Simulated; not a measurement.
# KZnF3 (Pm-3m): Hf_Zn, q = +2, part 2 of 3

Aim: the structure, spin and electronic states of Hf_Zn in KZnF3 (Pm-3m) with charge +2. The model is a cell of 40 host atoms with 1 Zn taken out and 1 Hf put in.

Plane-wave PAW DFT, PBEsol, r2SCAN and PBE; relaxation and single points of a defect supercell at fixed charge in a uniform background.

So far: The structure; Geometry, PBEsol.

## (3) Single point

Level of this step: plane-wave PAW DFT, PBEsol; single point of a charged defect supercell on the structure relaxed with PBEsol.

This run also reports how far each state near the gap is spread.

File qp2.point/input.yaml:

```yaml
crystal:
  checkpoint: "../qp2.relax.run"
  host: checkpoint
total_charge: 2
basis:
  ecutwfc: 420
  xc_grid: 2
hamiltonian:
  xc: pbesol
kpoints:
  mp_grid: { grid: [1, 1, 1], shift: [0.25, 0.25, 0.25] }
scf:
  occupations: { method: fermi_dirac, width: 0.01 }
  max_iter: 100
output:
  forces: true
  eigenvalues: true
  charged_corrections:
    epsilon: 2.43
    static_epsilon: 9.94
    defect_position: [0.75, 0.25, 0.25]
  eigenstates: { localisation: true }
  populations: true
  band_densities: [{ bands: [v1, v1] }, { bands: [c1, c1] }]
  write_density: true
  write_potential: true
  volumetric_format: npy
checkpoint:
  read: "../qp2.relax.run"
  write: "../qp2.point.run"
  compress: false
  write_wavefunctions: false
  write_every: 100000
```

Launch:

```bash
dft run input.yaml --threads 2 --pin off --max-ram 3768MiB --backend cpu --events-out ev --progress --plain --runs-dir out
```

Numbers of over 12 decimals in the logs are rounded to 6 here.

Output:

```text
[...]
crystal.checkpoint: the structure is that of <dir>, a `relax` run, at its step 13: its result, under pbesol at a charge of 2 e; 40 atoms read, 0 with a starting moment; crystal.structure_sha256 for this input is
[...]
Crystal: 40 atoms, lattice volume = 532.195 Å³
Basis set: ecut = 420 eV, 10395 PW (Γ), exchange–correlation on 120×120×120 points (8 copies of the dense FFT grid, shifted against one another)
Bands: 214, of which v1, the nominal top of the filled ones, is band 174 counted from 1 (173 counted from 0)
Symmetry: 1 space group operations
[...]
k-points: 1
[...]
SCF iter   3: F=-69957.028015 eV  HF=-69957.028015 eV  |F-HF|=2.68e-9  |Δ(HF+E_count)|=   7.10e-9  Δρ=1.13e-6  dr2=4.75e-9  ethr=5.66e-12  ⟨swp⟩=4.0  Hψ=1128  notcnv=0
SCF 1 converged in 3 iterations: F = -69957.028015 eV  dr2 = 4.75e-9
[...]
SCF converged after 3 iterations
Free energy (F): -69957.028015 eV
[...]
Internal energy: -69957.028015 eV  (E = F + TS)
E sigma→0 (E₀):  -69957.028015 eV
Fermi energy:    6.930752 eV
[...]
--- Forces (eV/Å), atoms counted from 1 ---
  atom   1  K     -0.00021832    -0.00117683    -0.00006164
  atom   2  Zn     0.00000960     0.00078543     0.00061381
  atom   3  F      0.01260938    -0.00027292    -0.00172970
  [... 2 atoms left out ...]
  atom   6  K      0.00085747     0.00204565     0.00001373
  [... 15 atoms left out ...]
  atom  22  Hf    -0.00236041     0.00182352     0.00219881
  atom  23  F     -0.01223200     0.00061061     0.00073685
  atom  24  F      0.00054750    -0.01218297     0.00195355
  atom  25  F     -0.00230881    -0.00256850    -0.01114107
  atom  26  K     -0.00204574     0.00203043    -0.00127283
  [... 3 atoms left out ...]
  atom  30  F      0.00251530     0.00017550     0.00897827
  atom  31  K     -0.00131317    -0.00126029     0.00091575
  [... 2 atoms left out ...]
  atom  34  F      0.00187941     0.01113323    -0.00089550
  [... 6 atoms left out ...]
  max |Σ_I F_I| component: 6.91e-5 eV/Å
--- Charged-cell corrections in eV (Makov–Payne, q = +2.000 e, ε = 2.430 of the electrons, 9.940 with the ions) ---
[...]
E_corr1          = +4.149446  (monopole, q²α_M/2εL)
  F Makov-Payne    = n/a  (the rows are of the electrons' constant alone; dft place-levels tells what screens the charge)
[...]
--- Band table (eV) ---
[...]
--- Löwdin populations: 40 sites ---
  site symbol       q [e]
     0      K      8.1832
     1     Zn     10.4419
     2      F      7.4880
  [... 2 atoms left out ...]
     5      K      8.1830
  [... 15 atoms left out ...]
    21     Hf     24.3269
    22      F      7.4880
    23      F      7.4877
    24      F      7.4874
    25      K      8.1831
  [... 3 atoms left out ...]
    29      F      7.4875
    30      K      8.1830
  [... 2 atoms left out ...]
    33      F      7.4878
  [... 6 atoms left out ...]
  spilling = 0.004206 (of n_electrons = 348.000000)
--- Band densities, each state counted as filled ---
  window                                       electrons  max residual (eV)  cut levels
  bands: [v1, v1]                               2.000000             1.1e-9           0
  bands: [c1, c1]                               2.000000             1.8e-5           0
```

Elapsed: 14 s, on 2 threads of Arm Neoverse V2, shared host; peak memory 0.93 GiB.

Reading the cycles: dr2 is the Hartree energy of the density residual (eV), the measure of convergence; HF is the Harris–Foulkes estimate of the energy, which meets the free energy F at convergence.

States next to the filling edge at the first k-point, on the run's own zero (eigenstates.tsv). The participation number counts the atoms that a state is spread over, of 40; bands count from 0.

```tsv
spin	band	energy (eV)	occupation	participation	largest share on	share
both	168	3.445	2.00	15.8	Zn12	0.12
both	169	3.821	2.00	18.6	Zn12	0.11
both	170	3.844	2.00	19.2	Zn37	0.12
both	171	4.459	2.00	14.2	Zn37	0.13
both	172	4.462	2.00	14.4	Zn17	0.12
both	173	4.506	2.00	17.4	Zn2	0.08
both	174	9.355	0.00	30.6	Zn12	0.06
both	175	9.734	0.00	2.6	Hf22	0.60
both	176	9.739	0.00	2.6	Hf22	0.60
both	177	9.748	0.00	2.6	Hf22	0.60
both	178	10.701	0.00	20.1	Zn2	0.14
```

Under PBEsol at one point at (¼, ¼, ¼), the highest filled state is spread over 17 of 40 atoms, and the lowest empty one, 4.85 eV above it, is spread over 31 of 40 atoms.

Valence electrons by atom (Löwdin), nearest atoms first, with the excess over far atoms of the same element, which can also hold differences between inequivalent host sites (the log counts sites from 0):

```tsv
atom	distance from the centre (Å)	electrons	excess
Hf22	0.00	24.327	-
F24	1.98	7.488	-0.219
F30	1.98	7.488	-0.219
F25	1.98	7.487	-0.219
F23	1.98	7.488	-0.219
F34	1.99	7.488	-0.219
F3	1.99	7.488	-0.219
K6	3.69	8.183	-
```

Smooth density of the highest filled band in the ac plane at fractional y = 0.250, through the centre, with atoms of Zn and F and Hf within 0.45 Å of it.

Ten steps, logarithmic in the rise over the least value, from '0' (0.00 Å⁻³) to '9' (0.58 Å⁻³), each cell a mean:
```
11112685211111111111111
11112453211111111111111
11111221111111111111111
23211442111111110011133
66324774224333135763257
76326996336775248985257
34213774236675235753133
11111441123233111001111
11111221111111111111111
11123542111111111111111
11125862111111111111111
11113752111111111111111
11124762111111111111111
11112331111111111111111
11111331111111111111111
11112662111111111111111
11102883011111111111111
11102884011111111111111
11112563111111111111111
11111231111111111111111
11111343111111111111111
11112675211111111111111
11112574111111111111111
```
Columns run along a (8.1 Å), rows up along c (8.1 Å). Atoms in or near the plane, at fractional coordinates: Zn at (0.25, 0.25), F at (0.99, 0.23), F at (0.27, 0.00), Zn at (0.25, 0.75), F at (0.00, 0.77), F at (0.23, 0.50), Hf at (0.75, 0.25), F at (0.51, 0.27), F at (0.73, 0.01), Zn at (0.75, 0.75), F at (0.50, 0.73), F at (0.77, 0.49).

Smooth density of the lowest empty band in the ac plane at fractional y = 0.250, through the centre, with atoms of Zn and F and Hf within 0.45 Å of it.

Ten even steps from '_' (-0.018 Å⁻³) to '@' (0.055 Å⁻³), each cell a mean:
```
::::::::::++**--::::::::::::::--****::::::::::
::::::::::::--::::::::::::::::::::::::::::::::
::::::--------------::::::::::------------::::
--::--==++====++==--::::::::--==========--::::
##==--====::::====--::----::--==--::--==--::==
%%==--====____--==--==%%##----==::__::==----##
--::--==++::::====--==**==::--==--::--==--::--
::::--==++========--::--::::--==========--::::
::::--------------::::::::::------------::::::
::::::::::--::::::::::::::::::::::::::::::::::
::::::::--##++::::::::::::::::::::++##--::::::
::::::::==%%**::::::::::::::::::::++++--::::::
::::::::--++--::::::::::::::::::::--::::::::::
::::::::::::::----::::::::::::::::::::::--::::
::::----========--::::::::::::::::::::----::::
::::--====----====::--==--::::::::--::----::::
**--::====....--==::==%%==::::::--++--::::::--
@@==::====....--==::--++--::::::--++--::::::--
--::::--==========--::::::::----::::::::::::::
::::::--========----::::::::----::::::::::::::
::::::----::--::::::::::::::::::::::::::::::::
::::::::::--++--::::::::::::::::::--::::::::::
::::::::::**@@==::::::::::::::--++++::::::::::
```
Columns run along a (8.1 Å), rows up along c (8.1 Å). Atoms in or near the plane, at fractional coordinates: Zn at (0.25, 0.25), F at (0.99, 0.23), F at (0.27, 0.00), Zn at (0.25, 0.75), F at (0.00, 0.77), F at (0.23, 0.50), Hf at (0.75, 0.25), F at (0.51, 0.27), F at (0.73, 0.01), Zn at (0.75, 0.75), F at (0.50, 0.73), F at (0.77, 0.49).

Valence density in the ac plane at fractional y = 0.250, through the centre, with atoms of Zn and F and Hf within 0.45 Å of it. It is the smooth field of the valence electrons, not physical close to the nuclei.

Ten steps, logarithmic in the rise over the least value, from '0' (0 e/Å³) to '9' (33 e/Å³), each cell a mean:
```
00002565200000146641000
00001332100000023320000
11001111000000001110001
43101332001221012321124
75213774113553125762146
75225995225774237973246
53113774125764125762124
21001332113442112321011
00001111001110001110000
00012431000000002332000
00025663100000014664100
00026763100000014775200
00024652000000013564100
00002221000000002332000
00001221001221113431000
31112553113553236764112
54114885224664258985235
75214885113553258985246
53112442101221136763235
21001221000000013331012
00001232100000023321000
00002564200000136631000
00013676300000157751000
```
Columns run along a (8.1 Å), rows up along c (8.1 Å). Atoms in or near the plane, at fractional coordinates: Zn at (0.25, 0.25), F at (0.99, 0.23), F at (0.27, 0.00), Zn at (0.25, 0.75), F at (0.00, 0.77), F at (0.23, 0.50), Hf at (0.75, 0.25), F at (0.51, 0.27), F at (0.73, 0.01), Zn at (0.75, 0.75), F at (0.50, 0.73), F at (0.77, 0.49).

## (4) Single point, r2SCAN

r2SCAN on the same structure is run to see how far the result rests on the functional, though not on the errors that semilocal functionals share.

File qp2.r2scan/input.yaml:

```yaml
crystal:
  checkpoint: "../qp2.relax.run"
  host: checkpoint
total_charge: 2
basis:
  ecutwfc: 500
  xc_grid: 2
hamiltonian:
  xc: r2scan
kpoints:
  mp_grid: { grid: [1, 1, 1], shift: [0.25, 0.25, 0.25] }
scf:
  occupations: { method: fermi_dirac, width: 0.01 }
  max_iter: 100
output:
  forces: true
  eigenvalues: true
  charged_corrections:
    epsilon: 2.43
    static_epsilon: 9.94
    defect_position: [0.75, 0.25, 0.25]
checkpoint:
  write: "../qp2.r2scan.run"
  compress: false
  write_wavefunctions: false
  write_every: 100000
```

Output:

```text
[...]
Crystal: 40 atoms, lattice volume = 532.195 Å³
Basis set: ecut = 500 eV, 13517 PW (Γ), exchange–correlation on 120×120×120 points (8 copies of the dense FFT grid, shifted against one another)
Bands: 214, of which v1, the nominal top of the filled ones, is band 174 counted from 1 (173 counted from 0)
Symmetry: 1 space group operations
[...]
k-points: 1
[...]
SCF iter   1: F=—  HF=-70849.678958 eV  |F-HF|=—  |Δ(HF+E_count)|=         —  Δρ=3.11e-2  dr2=2.86e0  dr2_τ=8.87e-1  ethr=1.77e-3  ⟨swp⟩=5.0  Hψ=767  notcnv=0  defer=26
[...]
SCF iter   3: F=—  HF=-70849.144400 eV  |F-HF|=—  |Δ(HF+E_count)|=   3.75e-2  Δρ=4.75e-3  dr2=6.57e-2  dr2_τ=2.69e-3  ethr=4.73e-5  ⟨swp⟩=2.0  Hψ=356  notcnv=0  defer=23
[...]
E sigma→0 (E₀):  -70849.136839 eV
Fermi energy:    7.025192 eV
[...]
--- Forces (eV/Å), atoms counted from 1 ---
  atom   1  K     -0.01529897     0.01666982     0.01621222
  atom   2  Zn     0.00004036     0.00106907     0.00027919
  atom   3  F      0.08432379     0.01045031     0.00731863
  [... 2 atoms left out ...]
  atom   6  K     -0.01954507     0.02227781    -0.01740509
  [... 15 atoms left out ...]
  atom  22  Hf    -0.00267001     0.00158699     0.00242208
  atom  23  F     -0.08420559    -0.00999192    -0.00831323
  atom  24  F      0.00704610    -0.08351906    -0.00257418
  atom  25  F      0.00362605    -0.00182575    -0.08225727
  atom  26  K      0.01692911     0.01956772    -0.01912642
  [... 3 atoms left out ...]
  atom  30  F     -0.00338291    -0.00082025     0.08020541
  atom  31  K      0.01887900    -0.02131004     0.01829327
  [... 2 atoms left out ...]
  atom  34  F     -0.00435495     0.08198493     0.00367620
  [... 6 atoms left out ...]
  max |Σ_I F_I| component: 3.67e-3 eV/Å
[...]
E_corr1          = +4.149446  (monopole, q²α_M/2εL)
[...]
--- Band table (eV) ---
[...]
[key lines of the parts left out:]
SCF converged after 10 iterations
Free energy (F): -70849.136839 eV
```

Wall time 25 s (2 threads); peak memory 1.2 GiB; 48 s of CPU time.

Under r2SCAN at one point at (¼, ¼, ¼) the largest force component on this structure is 0.08 eV/Å. Filled and empty levels lie 5.70 eV apart, against 4.85 eV under PBEsol at the same k-points.

(Continued in part 3 of 3.)

[Logs are printed without paths, hosts, clocks, repeated set-up lines and the standing remarks that a program may print on its own settings, such as how far it seeks lower states.]

[Hosts, paths, dates, database ids (printed as entryN), source tags and the programs' standing remarks are cut or masked in the printed files.]

[A defect's name tells the site on which it was built; relaxed atoms can leave that site.]

[For some hosts the program warned that the k-mesh of the response run may be too coarse for force constants and the static dielectric constant; such warnings are not shown here.]
